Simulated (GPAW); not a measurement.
# Core-hole calculation of the Mg K edge in MgSe (F-43m), part 2 of 2

Aim: the near-edge shape at the Mg K edge of MgSe (F-43m), and what the core hole does to it.

GPAW 26.7.0; X-ray absorption from dipole matrix elements to empty bands, plane-wave PAW LDA.

So far. Step 2 (Ground state of the crystal): The mesh shows a gap of 2.41 eV, so the hole is first treated in a charged cell, without the excited electron. Step 3 (Spectrum without a core hole, Mg atom 2): Main maxima below 24 eV (height): 2.2 eV (0.64), 5.1 eV (2.10), 8.1 eV (1.39), 12.0 eV (1.57), 15.7 eV (1.05) and 18.5 eV (1.03). A K edge sees empty p states on the absorber.

## 5. Spectrum with FCH, Mg atom 2

The holes are 5.9 Å apart. In GPAW the data set carries the hole's charge, so charge=0 means a charged cell and charge=-1 a neutral one. The excited electron is left out and a uniform background balances the charge. After the field has converged, empty bands are computed with the density fixed and the dipole matrix elements are summed.

xas.py

```python
import numpy as np
from ase import Atoms
from ase.parallel import parprint, paropen
from gpaw import GPAW, PW, FermiDirac, Mixer, MixerDif, setup_paths
from gpaw.test import gen
setup_paths.insert(0, '.')
gen('Mg', name='fch1s', xcname='LDA', corehole=(1, 0, 1), write_xml=True)
from gpaw.mpi import world
world.barrier()

atoms = Atoms('Se4Mg4',
    cell=[[0, 0, 5.93785539],
     [5.93785539, 0, 0],
     [0, 5.93785539, 0]],
    scaled_positions=[[0.75, 0.75, 0.75],
     [0.75, 0.25, 0.25],
     [0.25, 0.25, 0.75],
     [0.25, 0.75, 0.25],
     [0, 0, 0],
     [0, 0.5, 0.5],
     [0.5, 0.5, 0],
     [0.5, 0, 0.5]],
    pbc=True)
atoms.calc = calc = GPAW(legacy_gpaw=True, mode=PW(430, force_complex_dtype=True), xc='LDA', setups={4: 'fch1s'},
    kpts={'size': (3, 3, 3), 'gamma': True}, occupations=FermiDirac(0.02),
    charge=0, mixer=Mixer(0.1, 5, 50), maxiter=150,
    convergence={'density': 0.0001, 'eigenstates': 1e-6}, txt='scf.txt')
energy = atoms.get_potential_energy() + calc.get_reference_energy()
ef = calc.get_fermi_level()
out = dict(energy=energy, fermi=ef, forces=atoms.get_forces().tolist())
parprint(f'all-electron energy {energy:.4f} eV, Fermi level {ef:.4f} eV')
ev = np.array([[calc.get_eigenvalues(k, s) for k in range(len(calc.get_ibz_k_points()))] for s in range(calc.get_number_of_spins())])
out['homo'], out['lumo'], out['counts'] = ev[ev < ef].max(), ev[ev > ef].min(), sorted(set((ev < ef).sum((0, 2)).tolist()))
out['filled'] = (ev[:, 0] < ef).sum(1).tolist()

from ase.units import Ha
from gpaw.xas import dipole_matrix_elements
nb = int(calc.get_number_of_electrons() / 2) + 127
top, nb = nb, nb + 8 + nb // 12
nscf = calc.fixed_density(kpts={'size': (4, 4, 4), 'gamma': True}, nbands=nb,
    convergence={'bands': top, 'eigenstates': 5e-3}, maxiter=60, txt='nscf.txt')
cell = atoms.cell.array
ops = [cell.T @ U.T @ np.linalg.inv(cell.T) for U in nscf.wfs.kd.symmetry.op_scc]
filled = [32]  # bands filled in the ground state, by spin
E = np.arange(-6, 34, 0.1)
fwhm = np.interp(E, [4, 25], [0.9, 3.5])
Y, X, zero, highest = 0, 0, 1e9, 1e9
for spin in range(nscf.get_number_of_spins()):
    wfs = nscf.wfs
    mine = wfs.bd.get_slice()  # this rank's bands
    A = dipole_matrix_elements(wfs.setups[4])
    eps = np.zeros((wfs.kd.nibzkpts, nb))
    d = np.zeros((3, A.shape[1], wfs.kd.nibzkpts, nb), complex)
    for kpt in wfs.kpt_u:
        if kpt.s == spin and 4 in kpt.P_ani:
            eps[kpt.k, mine] = kpt.eps_n * Ha
            d[:, :, kpt.k, mine] = (kpt.weight * wfs.nspins / 2) ** 0.5 * np.inner(A, kpt.P_ani[4])
    world.sum(eps)
    world.sum(d)
    T = np.einsum('amkn,bmkn->abkn', d, d.conj()).real
    T = sum(np.einsum('ai,ijkn,bj->abkn', R, T, R) for R in ops) / len(ops)
    empty = np.ones_like(eps, bool) & (np.arange(nb) >= filled[spin])
    zero, highest = min(zero, eps[empty].min()), min(highest, eps[:, top - 1].min())
    lines = [(eps, T, empty)] if spin == 0 else lines + [(eps, T, empty)]
for eps, T, empty in lines:
    f = np.einsum('aakn->akn', T).reshape(3, -1)
    x = eps.ravel() - zero
    w = np.interp(x, E, fwhm) / 2.35482
    g = np.exp(-0.5 * ((E[:, None] - x) / w) ** 2) / (w * (2 * np.pi) ** 0.5)
    Y = Y + (f * empty.ravel()) @ g.T
    X = X + (f * ~empty.ravel()) @ g.T
out.update(E=E.round(2).tolist(), xas=Y.tolist(), xes=X.tolist(), zero=zero, valid=highest - zero, nk=len(eps), nb=nb)
for i in range(0, len(E), 10):
    parprint(f'{E[i]:7.2f}', *(f'{v:10.3e}' for v in Y[:, i]))
import json
with paropen('out.json', 'w') as f:
    json.dump(out, f)
```

Command:

```sh
$ OMP_NUM_THREADS=1 mpirun -n 4 gpaw python xas.py
```

Numbers of over 12 decimals in the logs are rounded to 6 here.

The log of the run:

```text
Input parameters:
  convergence: {density: 0.0001,
                eigenstates: 1e-06}
  kpts: {gamma: True,
         size: (3, 3, 3)}
  maxiter: 150
  mixer: {backend: pulay,
          beta: 0.1,
          method: separate,
          nmaxold: 5,
          weight: 50}
  mode: {ecut: 430.0,
         force_complex_dtype: True,
         name: pw}
  occupations: {fixmagmom: False,
                name: fermi-dirac,
                width: 0.02}
  setups: {4: fch1s}

Initialize ...

[... PAW data sets ...]

Reference energy: -284461.820673  # eV

Spin-paired calculation

[... convergence settings ...]
Symmetries present (total): 24
  [... symmetry matrices ...]

27 k-points: 3 x 3 x 3 Monkhorst-Pack grid
4 k-points in the irreducible part of the Brillouin zone
       k-points in crystal coordinates                weights
   0:     0.00000000    0.00000000    0.00000000          1/27
   1:     0.33333333    0.00000000    0.00000000          6/27
   2:     0.33333333    0.33333333    0.00000000         12/27
   3:     0.33333333    0.33333333    0.33333333          8/27

Wave functions: Plane wave expansion
  Cutoff energy: 430.000 eV
  Number of coefficients (min, max): 4169, 4254
  Pulay-stress correction: 0.000000 eV/Ang^3 (de/decut=0.000000)
  Using FFTW library
  Wavefunction extrapolation:
    Improved wavefunction reuse through dual PAW basis

Occupation numbers: Fermi-Dirac:
  width: 0.0200  # eV

Eigensolver
   Davidson(niter=2)

Densities:
  Coarse grid: 30*30*30 grid
  Fine grid: 60*60*60 grid
  Total Charge: 1.000000

Density mixing:
  Method: separate
  Backend: pulay
  Linear mixing parameter: 0.1
  old densities: 5
  Width of damping distribution: 1.1
  Damping of long wavelength oscillations: 50

[... Hamiltonian set-up ...]
Number of atoms: 8
Number of atomic orbitals: 48
Number of bands in calculation: 43
Number of valence electrons: 64
Bands to converge: occupied

... initialized

Initializing position-dependent things.

Density initialized from atomic densities
Creating initial wave functions:
  43 bands from LCAO basis set

                     Se
            Se
         Mg
             Se
               Mg
                   Se
                Mg
       Mg

Atomic positions and initial magnetic moments

Positions:
   0 Se     4.453392    4.453392    4.453392    ( 0.0000,  0.0000,  0.0000)
   1 Se     1.484464    1.484464    4.453392    ( 0.0000,  0.0000,  0.0000)
   2 Se     1.484464    4.453392    1.484464    ( 0.0000,  0.0000,  0.0000)
   3 Se     4.453392    1.484464    1.484464    ( 0.0000,  0.0000,  0.0000)
   4 Mg     0.000000    0.000000    0.000000    ( 0.0000,  0.0000,  0.0000)
   5 Mg     2.968928    2.968928    0.000000    ( 0.0000,  0.0000,  0.0000)
   6 Mg     2.968928    0.000000    2.968928    ( 0.0000,  0.0000,  0.0000)
   7 Mg     0.000000    2.968928    2.968928    ( 0.0000,  0.0000,  0.0000)

Unit cell:
           periodic     x           y           z      points  spacing
  1. axis:    yes    0.000000    0.000000    5.937855    30     0.1979
  2. axis:    yes    5.937855    0.000000    0.000000    30     0.1979
  3. axis:    yes    0.000000    5.937855    0.000000    30     0.1979

  Lengths:   5.937855   5.937855   5.937855
  Angles:   90.000000  90.000000  90.000000

Effective grid spacing dv^(1/3) = 0.1979

iter:   1   -47.169286
iter:   2   -46.307461   -1.00  -1.11
iter:   3   -45.297103   -0.94  -1.19
iter:   4   -45.245396   -1.92  -1.48
iter:   5   -45.216391   -2.18  -1.61
iter:   6   -45.211251   -2.55  -2.00
iter:   7   -45.200031c  -3.36  -2.30
iter:   8   -45.199411c  -4.21  -2.90
iter:   9   -45.199115c  -4.93  -3.05
iter:  10   -45.199115c  -5.34  -3.64
iter:  11   -45.199120c  -5.94  -3.85
iter:  12   -45.199110c  -6.47c -3.73
iter:  13   -45.199111c  -6.93c -3.91
iter:  14   -45.199111c  -7.28c -3.94
iter:  15   -45.199107c  -7.18c -3.96
iter:  16   -45.199109c  -7.23c -4.04c

Converged after 16 iterations.

Dipole moment: (-0.000000, -0.000000, -0.000000) |e|*Ang

Energy contributions relative to reference atoms: (reference = -284461.820673)

Kinetic:         +8.691060
Potential:      -20.818474
External:        +0.000000
XC:             -32.606490
Entropy (-ST):   -0.000000
Local:           -0.465205
SIC:             +0.000000
--------------------------
Free energy:    -45.199109
Extrapolated:   -45.199109

Showing only first 2 kpts
 Kpt  Band  Eigenvalues  Occupancy
  0    30      1.80203    2.00000
  0    31      1.80203    2.00000
  0    32      3.74708    0.00000
  0    33      5.01117    0.00000

  1    30      1.46798    2.00000
  1    31      1.46798    2.00000
  1    32      5.15849    0.00000
[...]
Fermi level: 2.34038

Gap: 1.945 eV
Transition (v -> c):
  (s=0, k=0, n=31, [0.00, 0.00, 0.00]) -> (s=0, k=0, n=32, [0.00, 0.00, 0.00])
No difference between direct/indirect transitions

Forces in eV/Ang:
  0 Se    0.56570    0.56570    0.56570
  1 Se   -0.56570   -0.56570    0.56570
  2 Se   -0.56570    0.56570   -0.56570
  3 Se    0.56570   -0.56570   -0.56570
  4 Mg   -0.00000    0.00000    0.00000
  5 Mg   -0.00000    0.00000    0.00000
  6 Mg    0.00000    0.00000    0.00000
  7 Mg    0.00000    0.00000    0.00000
Scalar-relativistic atomic LDA calculation for Mg (Magnesium, Z=12)
Core hole in 1s state (1s occupation: 1.0)
450 radial gridpoints.
|------------------------------------------------|
|------------------------------------------------|
[... the atom generator's iteration count ...]

Energy contributions:
-------------------------
Kinetic:     +150.936470
XC:           -12.517816
Potential:   -289.511143
-------------------------
Total:       -151.092490

state      eigenvalue         ekin         rmax
-----------------------------------------------
1s^1.0 :   -50.674449    69.724812        0.084
2s^2.0 :    -4.035788    10.031038        0.518
2p^6.0 :    -2.903993     9.772171        0.430
3s^2.0 :    -0.536168     1.258278        2.050
3p^0.0 :    -0.343172     0.932201        2.381
-----------------------------------------------
(units: Bohr and Hartree)

Generating PAW setup
Kinetic energy of the core from tauc = 69.854286
Cutoffs:
rc(s)=2.060
rc(p)=2.050
rc(d)=1.960
rc(vbar)=2.000
rc(comp)=1.950
rc(nct)=2.060

Kinetic energy of the core states: 69.724812
Charge: 1.0
Core electrons: 1.0
Valence electrons: 10.0
Pseudo-core charge: 0.000000
Shape function alpha=2.630
Pseudo-electron charge 2.585279
state    eigenvalue         norm
--------------------------------
2s(2) :    -4.035788     0.092931
3s(2) :    -0.536168     1.052414
2p(6) :    -2.903993     0.049098
3p(0) :    -0.343172     1.000690
*d    :     0.000000
--------------------------------

Diagonalizing with gridspacing h=0.050

state   all-electron     PAW
-------------------------------
2s:      -4.035788    -4.036322
2p:      -2.903993    -2.904657
*d:                   -0.118527
*f:                   -0.020612
-------------------------------
all-electron energy -284507.0198 eV, Fermi level 2.3404 eV
[...]
31.00  6.168e-06  6.168e-06  6.168e-06
  32.00  6.018e-06  6.018e-06  6.018e-06
  33.00  5.956e-06  5.956e-06  5.956e-06
```

Run time: 22 s. Hardware: 4 MPI ranks of AMD EPYC 9R14 (Zen 4), shared host; peak memory 0.29 GiB; 86 s of CPU time.

The Mg K spectrum, Mg atom 2, full core hole (charged cell) (energy from the lowest empty level; intensity scaled to a mean of 1 over the first 20 eV):

```
E (eV)  intensity
 -2.00       0.00
 -1.25       0.00
 -0.50       0.00
  0.25       0.01
  1.00       0.25
  1.75       0.73
  2.50       1.81
  3.25       1.60
  4.00       2.21
  4.75       2.81
  5.50       1.24
  6.25       0.77
  7.00       1.01
  7.75       0.99
  8.50       0.89
  9.25       0.80
 10.00       0.86
 10.75       1.01
 11.50       1.08
 12.25       1.02
 13.00       0.88
 13.75       0.69
 14.50       0.65
 15.25       0.74
 16.00       0.83
 16.75       0.83
 17.50       0.79
 18.25       0.76
 19.00       0.75
 19.75       0.72
 20.50       0.67
 21.25       0.65
 22.00       0.66
 22.75       0.67
 23.50       0.64
 24.25       0.59
 25.00       0.56
 25.75       0.55
 26.50       0.56
 27.25       0.59
 28.00       0.61
 28.75       0.63
 29.50       0.65
 30.25       0.66
 31.00       0.65
```

Main maxima below 24 eV (height): 2.6 eV (1.83), 4.7 eV (2.82), 7.3 eV (1.03), 11.4 eV (1.08) and 16.4 eV (0.84). 

The hole costs E(hole) − E(ground) = 1304.54 eV, and the lowest empty level of the hole cell on the spectrum's mesh lies at 3.75 eV, which puts the zero at 1308.28 eV. One term is added: -12.89 eV, since the hole is spin-paired here and a spin-polarised one costs that much less in the free atom (computed apart). The photon energy is then 1295.39 eV. The tabulated edge of the element is 1303 eV. The functional and the charged cell's background leave an error in such absolute values: in the free atom LDA prices this hole 6.5 eV below PBE (computed apart), and PBE is itself good to a few eV.

## 6. What the core hole does

Both curves are counted from their own zero, so only the shift of weight within the empty states shows.

```
E (eV)  no hole   FCH
  -2.0     0.00  0.00
  -1.0     0.00  0.00
   0.0     0.00  0.00
   1.0     0.12  0.25
   2.0     0.61  1.11
   3.0     0.51  1.67
   4.0     0.99  2.21
   5.0     2.09  2.53
   6.0     1.29  0.75
   7.0     1.01  1.01
   8.0     1.39  0.96
   9.0     1.05  0.81
  10.0     0.75  0.86
  11.0     1.08  1.05
  12.0     1.57  1.05
  13.0     1.13  0.88
  14.0     0.85  0.65
  15.0     1.00  0.71
  16.0     1.04  0.83
  17.0     0.99  0.82
  18.0     1.02  0.77
  19.0     1.01  0.75
  20.0     0.92  0.70
  21.0     0.87  0.66
  22.0     0.88  0.66
  23.0     0.86  0.66
  24.0     0.80  0.60
  25.0     0.72  0.56
  26.0     0.67  0.55
  27.0     0.66  0.58
  28.0     0.69  0.61
  29.0     0.75  0.64
  30.0     0.80  0.66
  31.0     0.80  0.65
```

With each curve scaled to its own mean, the area from −2 to 6 eV with the hole is 8.1 against 5.0, and the centre of weight from −1 to 20 eV moves by -1.6 eV: the hole pulls the absorber's empty states down.

## 7. Outcome

```json
{
  "absorber and edge": "Mg K, atom 2 of the ground-state input (counted from 1)",
  "surroundings": "4 Se at 2.57 Å (tetrahedral, site symmetry -43m)",
  "highest intensity below 16 eV": "4.7 eV above the zero, height 2.82",
  "photon energy of the zero, with the added terms": "1295.4 eV (raw 1308.3 eV; LDA puts this hole about 6 eV below PBE, itself good to a few eV)"
}
```

What this shows: The Mg K edge of atom 2, with 4 Se at 2.57 Å (tetrahedral, site symmetry -43m), has its highest intensity of the first 16 eV at 4.7 eV above the zero, near 1300 eV in photon energy (LDA puts this hole about 6 eV below PBE, itself good to a few eV), 2.8 times the mean level of the first 20 eV (Gaussian full width 0.9 eV up to 4 eV, rising linearly to 3.5 eV at 25 eV). With each curve scaled to its own mean, the area from −2 to 6 eV with the hole is 8.1 against 5.0, and the centre of weight from −1 to 20 eV moves by -1.6 eV: the hole pulls the absorber's empty states down. The holes are only 5.9 Å apart, so the shape is probably not converged with cell size; no larger cell was run here. The mesh is coarse (0.26 Å⁻¹ between points), so small maxima may be mesh ripples. The structure is a computed Materials Project entry and may be a hypothetical form.

[Banner, clock and machine lines of the logs are left out without a mark of their own.]

[Logs are printed without paths, hosts, clocks, repeated set-up lines and the standing remarks that a program may print on its own settings, such as how far it seeks lower states.]

[Hosts, paths, dates, database ids (printed as entryN), source tags and the programs' standing remarks are cut or masked in the printed files.]

[Lists of maxima count a maximum above −3 eV only where it reaches 4 % of the highest in the window and stands out from its surroundings by 2 % of it (1.5 % where it reaches 55 %); shoulders and weaker maxima are passed over, and of the rest the first, up to two pre-edge ones and the few strongest are named.]
